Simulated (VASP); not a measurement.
# LiF: the G₀W₀ gap in a larger basis and in the complete basis, from the 1/N law

A G₀W₀ calculation sums over empty states and over plane waves in the screening, and both sums converge slowly. The cost rises steeply with their size, so it is useful to know what a larger run would change before paying for it. For LiF two runs on top of LDA are at hand. They are used here to predict a third run and the limit of a complete basis.

## Why the error falls as 1/N

The correlation part of the self-energy shifts a state n by a sum that resembles second-order perturbation theory:

Δε_n = Σ_m Σ_s |w_nm,s|² / (ε_n − ε_m ∓ Ω_s)

Here Ω_s are the excitation energies of the crystal and w_nm,s the couplings to them. The minus sign holds for empty states m, the plus sign for occupied ones. For a band edge, empty states therefore push the level down and occupied states push it up.

The first approximation is that the high empty states are free-electron-like. The number of bands below an energy E, in a cell of volume V, is then

N = (V/6π²) (2mE/ħ²)^(3/2)

The second is that at large wavenumber G only the empty states matter, because the overlap between two low-lying states dies out there. Two Coulomb factors give 1/G⁴, and the energy denominator, which grows as G², makes this 1/G⁶. The part of the level shift missing beyond a cutoff G_c is

∫ G² dG / G⁶ (from G_c to ∞) = 1/(3G_c³) ∝ E_c^(−3/2) ∝ 1/N

The last step requires bands and screening cutoff to rise together. The prefactor is proportional to the electron density that the state samples, ∫|ψ_n|²ρ d³r. For the valence shift Δ_v and the gap E_g this gives

Δ_v(N) = Δ_v,∞ + b_v/N

E_g(N) = E_g,∞ + b/N, with b = b_c − b_v

where b_c belongs to the conduction edge. The missing terms are negative, so b_c and b_v should both be positive. The valence top, made of compact fluorine 2p orbitals, should have the larger one. The gap should then open as the basis grows, but by less than the valence edge falls.

## The two runs

| quantity | symbol | value | unit | origin |
| --- | --- | --- | --- | --- |
| k-point mesh of the calculation | k | 5×5×5 | – | setting of the run |
| band edges on the mesh: valence top, conduction bottom (fractional k); the true edges may lie off the mesh | k_v, k_c | (0, 0, 0), (0, 0, 0) | – | computed [1] |
| Kohn-Sham gap on the mesh | E_g^KS | 8.821 | eV | computed [1] |
| bands, run 1 | N_1 | 40 | – | setting of the run |
| screening cutoff, run 1 | E^χ_1 | 100 | eV | setting of the run |
| quasiparticle gap on the mesh, run 1 | E(g,1) | 13.276 | eV | computed [1] |
| shift of the valence top, run 1 | Δ(v,1) | −2.398 | eV | computed [1] |
| bands, run 2 | N_2 | 76 | – | setting of the run |
| screening cutoff, run 2 | E^χ_2 | 160 | eV | setting of the run |
| quasiparticle gap on the mesh, run 2 | E(g,2) | 13.367 | eV | computed [1] |
| shift of the valence top, run 2 | Δ(v,2) | −2.472 | eV | computed [1] |
| bands, run 3 | N_3 | 140 | – | setting of the run |
| screening cutoff, run 3 | E^χ_3 | 240 | eV | setting of the run |

[1] Computed: VASP 6.6.1, plane waves and PAW, G0W0 on LDA.

Kohn-Sham runs on denser meshes put the conduction bottom at the zone centre, and the valence top within about 1 meV of its value there. The zone centre is a point of this mesh, so the mesh gap serves well here.

From run 1 to run 2 the bands grow by a factor of 1.9 and the cutoff to the power 3/2 by about 2.0. From run 2 to run 3 both grow by about 1.8. The two settings rise together well enough for a single variable 1/N.

## The gap

The variable changes between the runs by

δx = 1/N₁ − 1/N₂ = 1/40 − 1/76 = 0.01184

The coefficient and the limit follow:

b = (E_g,1 − E_g,2)/δx = (13.276 − 13.367) eV / 0.01184 = −7.69 eV

E_g,∞ = E_g,2 − b/N₂ = 13.367 eV + 7.69 eV/76 = 13.47 eV

For run 3, with 140 bands,

E_g,3 = E_g,∞ + b/N₃ = 13.47 eV − 7.69 eV/140 = 13.42 eV

δ = E_g,3 − E_g,2 = 13.42 eV − 13.367 eV = 0.053 eV

Since the predicted gap is rounded to 0.01 eV, only 0.05 eV of this change is meaningful.

## The valence edge

b_v = (Δ_v,1 − Δ_v,2)/δx = (−2.398 + 2.472) eV / 0.01184 = 6.25 eV

Δ_v,∞ = Δ_v,2 − b_v/N₂ = −2.472 eV − 6.25 eV/76 = −2.55 eV

Δ_v,3 = Δ_v,∞ + b_v/N₃ = −2.55 eV + 6.25 eV/140 = −2.51 eV

## A warning from the conduction edge

The ratio of the two coefficients is

|b/b_v| = 7.69/6.25 = 1.2

The derivation requires a value below one. The gap opened by 0.091 eV while the valence edge fell by only 0.074 eV, so the conduction edge rose by 0.017 eV. Its coefficient, b_c = b + b_v, is roughly −1.4 eV, which has the wrong sign for the asymptotic law. There is no partial cancellation between these two runs: the two edges move apart.

The conduction edge, at least, is therefore not yet in the regime where the law holds. A possible cause, conjectured here, is the upward push from occupied states. A larger screening cutoff adds to it as long as the compact 2p orbitals still overlap with the conduction state at those wavenumbers.

## How far the prediction can be trusted

A line through two points fits exactly and cannot test itself. Two departures from it can be argued, with opposite signs.

- **The conduction edge may stop rising or turn down**, as the law demands at large N. If it merely stood still after run 2, the gap would open only by the fall of the valence edge, about 0.04 eV. A downward turn would reduce this further.
- **The valence edge may fall further than predicted.** Waves that are not short compared with the 2p orbital sample a smeared, lower density. The early steps are then too small, and the fitted b_v is too low. This would widen the gap.

Neither can be sized well enough to justify a correction, so the worked values stand. An error bar of 0.04 eV spans the range from almost no further change in the gap to a second step as large as the first. The valence shift has a similar range. The complete-basis limit lies about twice as far from run 2 as run 3 does, and no run bounds it from the far side, so its bar is wider. That limit also belongs to this k-point mesh and these PAW potentials, whose own errors the extrapolation does not remove.

## Committed values

- Gap of run 3: **13.42 ± 0.04 eV**
- Change of the gap from run 2: **+0.05 ± 0.04 eV**
- Valence shift of run 3: **−2.51 ± 0.04 eV**

For the complete basis the law gives a gap of 13.47 eV, with an uncertainty of about 0.1 eV.

## The bar failed, and so did the limit

| quantity | this estimate | held against | unit | estimate less reference |
| --- | --- | --- | --- | --- |
| gap, against run 3 | 13.42 | 13.51 (a) | eV | −0.090 |
| change from run 2 | 0.053 | 0.14 (a) | eV | −0.0870 |
| valence shift of run 3 | −2.51 | −2.62 (a) | eV | +0.11 |

(a) Full calculation, as in [1].

All three predictions missed by more than twice the stated error. Run 3 also lies beyond both supposed complete-basis limits: its gap is above 13.47 eV and its valence shift is below −2.55 eV. Those limits are withdrawn.

The miss comes from the valence edge. From run 2 to run 3 its shift went from −2.472 eV to −2.62 eV, a fall of roughly 0.15 eV. That is twice the first step, where the law asked for about half the first step. The conduction edge stood still within the rounding. The earlier warning therefore stressed the wrong edge. The text did name a faster fall of the valence edge as a risk, but the bar allowed a second step no larger than the first, and nothing in the data justified that ceiling.

The runs lie short of the asymptotic range. The shortest waves in the screening are roughly 1.2 Å long in run 1 and 0.8 Å in run 3, which is not short against a fluorine 2p orbital. Such waves would sample a smeared density, which would make the early steps too small. This argument gives the right sign, but it has not been shown to account for a valence slope in 1/N that grew about fourfold. An uneven rise of the two settings is not to blame, since bands and cutoff grew in step. Raising only one of them would have produced a false plateau.

Two runs can expose a wrong sign, as they did for the conduction edge, but they cannot confirm the law. Three show that it does not hold here yet, and a new line through runs 2 and 3 would be no safer. A limit can be quoted only once successive pairs of runs give the same slope, and it would still belong to these potentials and this mesh. Starting structures for one or more of the runs came from the Crystallography Open Database.

## What the gap can be used for

The quasiparticle gap helps to set the energy range of a photoemission and inverse-photoemission experiment on a LiF crystal. That use can bear an error of a few tenths of an eV, so a basis error of 0.1 eV would do no harm, though these three runs do not show that the remaining error is that small. The error of G₀W₀ on LDA itself, often several tenths of an eV or more in wide-gap insulators, comes on top. For an ultraviolet window the gap alone is the wrong number: absorption begins at an exciton, whose energy lies below the gap.

Measured cost of this study's runs, whether or not they are used above (VASP, LiF, 2 atoms), all on 4 MPI ranks of AMD EPYC 9R45 (Zen 5), shared host:

| run | level | k-mesh | cutoff | bands | screening cutoff | runs | wall time |
| --- | --- | --- | --- | --- | --- | --- | --- |
| relaxation of atoms | LDA | 10×10×10 | 580 eV | – | – | 1 | 2.2 s |
| SCF and bands | LDA | 10×10×10 to 12×12×12 | 580 eV | – | – | 3 | 5.4 to 6.6 s each |
| SCF and bands | PBE | 10×10×10 | 580 eV | – | – | 1 | 6.2 s |
| SCF and bands | r2SCAN | 10×10×10 | 580 eV | – | – | 1 | 26 s |
| cell relaxation | LDA | 10×10×10 | 650 eV | – | – | 2 | 2.2 to 5 s each |
| SCF | LDA | 5×5×5 to 6×6×6 | 520 eV to 580 eV | – | – | 3 | 1.2 to 1.4 s each |
| SCF and bands | HSE06 | 6×6×6 | 580 eV | – | – | 1 | 3.3 min |
| SCF and bands | PBE0 | 6×6×6 | 580 eV | – | – | 1 | 3 min |
| SCF and bands | – | 6×6×6 | 580 eV | – | – | 1 | 3.4 min |
| empty bands | LDA | 5×5×5 | 520 eV | – | – | 3 | 2 s each |
| G0W0 | LDA | 5×5×5 | 520 eV | 40 to 140 | 100 eV to 240 eV | 3 | 9.2 to 30 s each |

Each time is that of one step. Some steps read the files of earlier runs, which need not all be listed here.
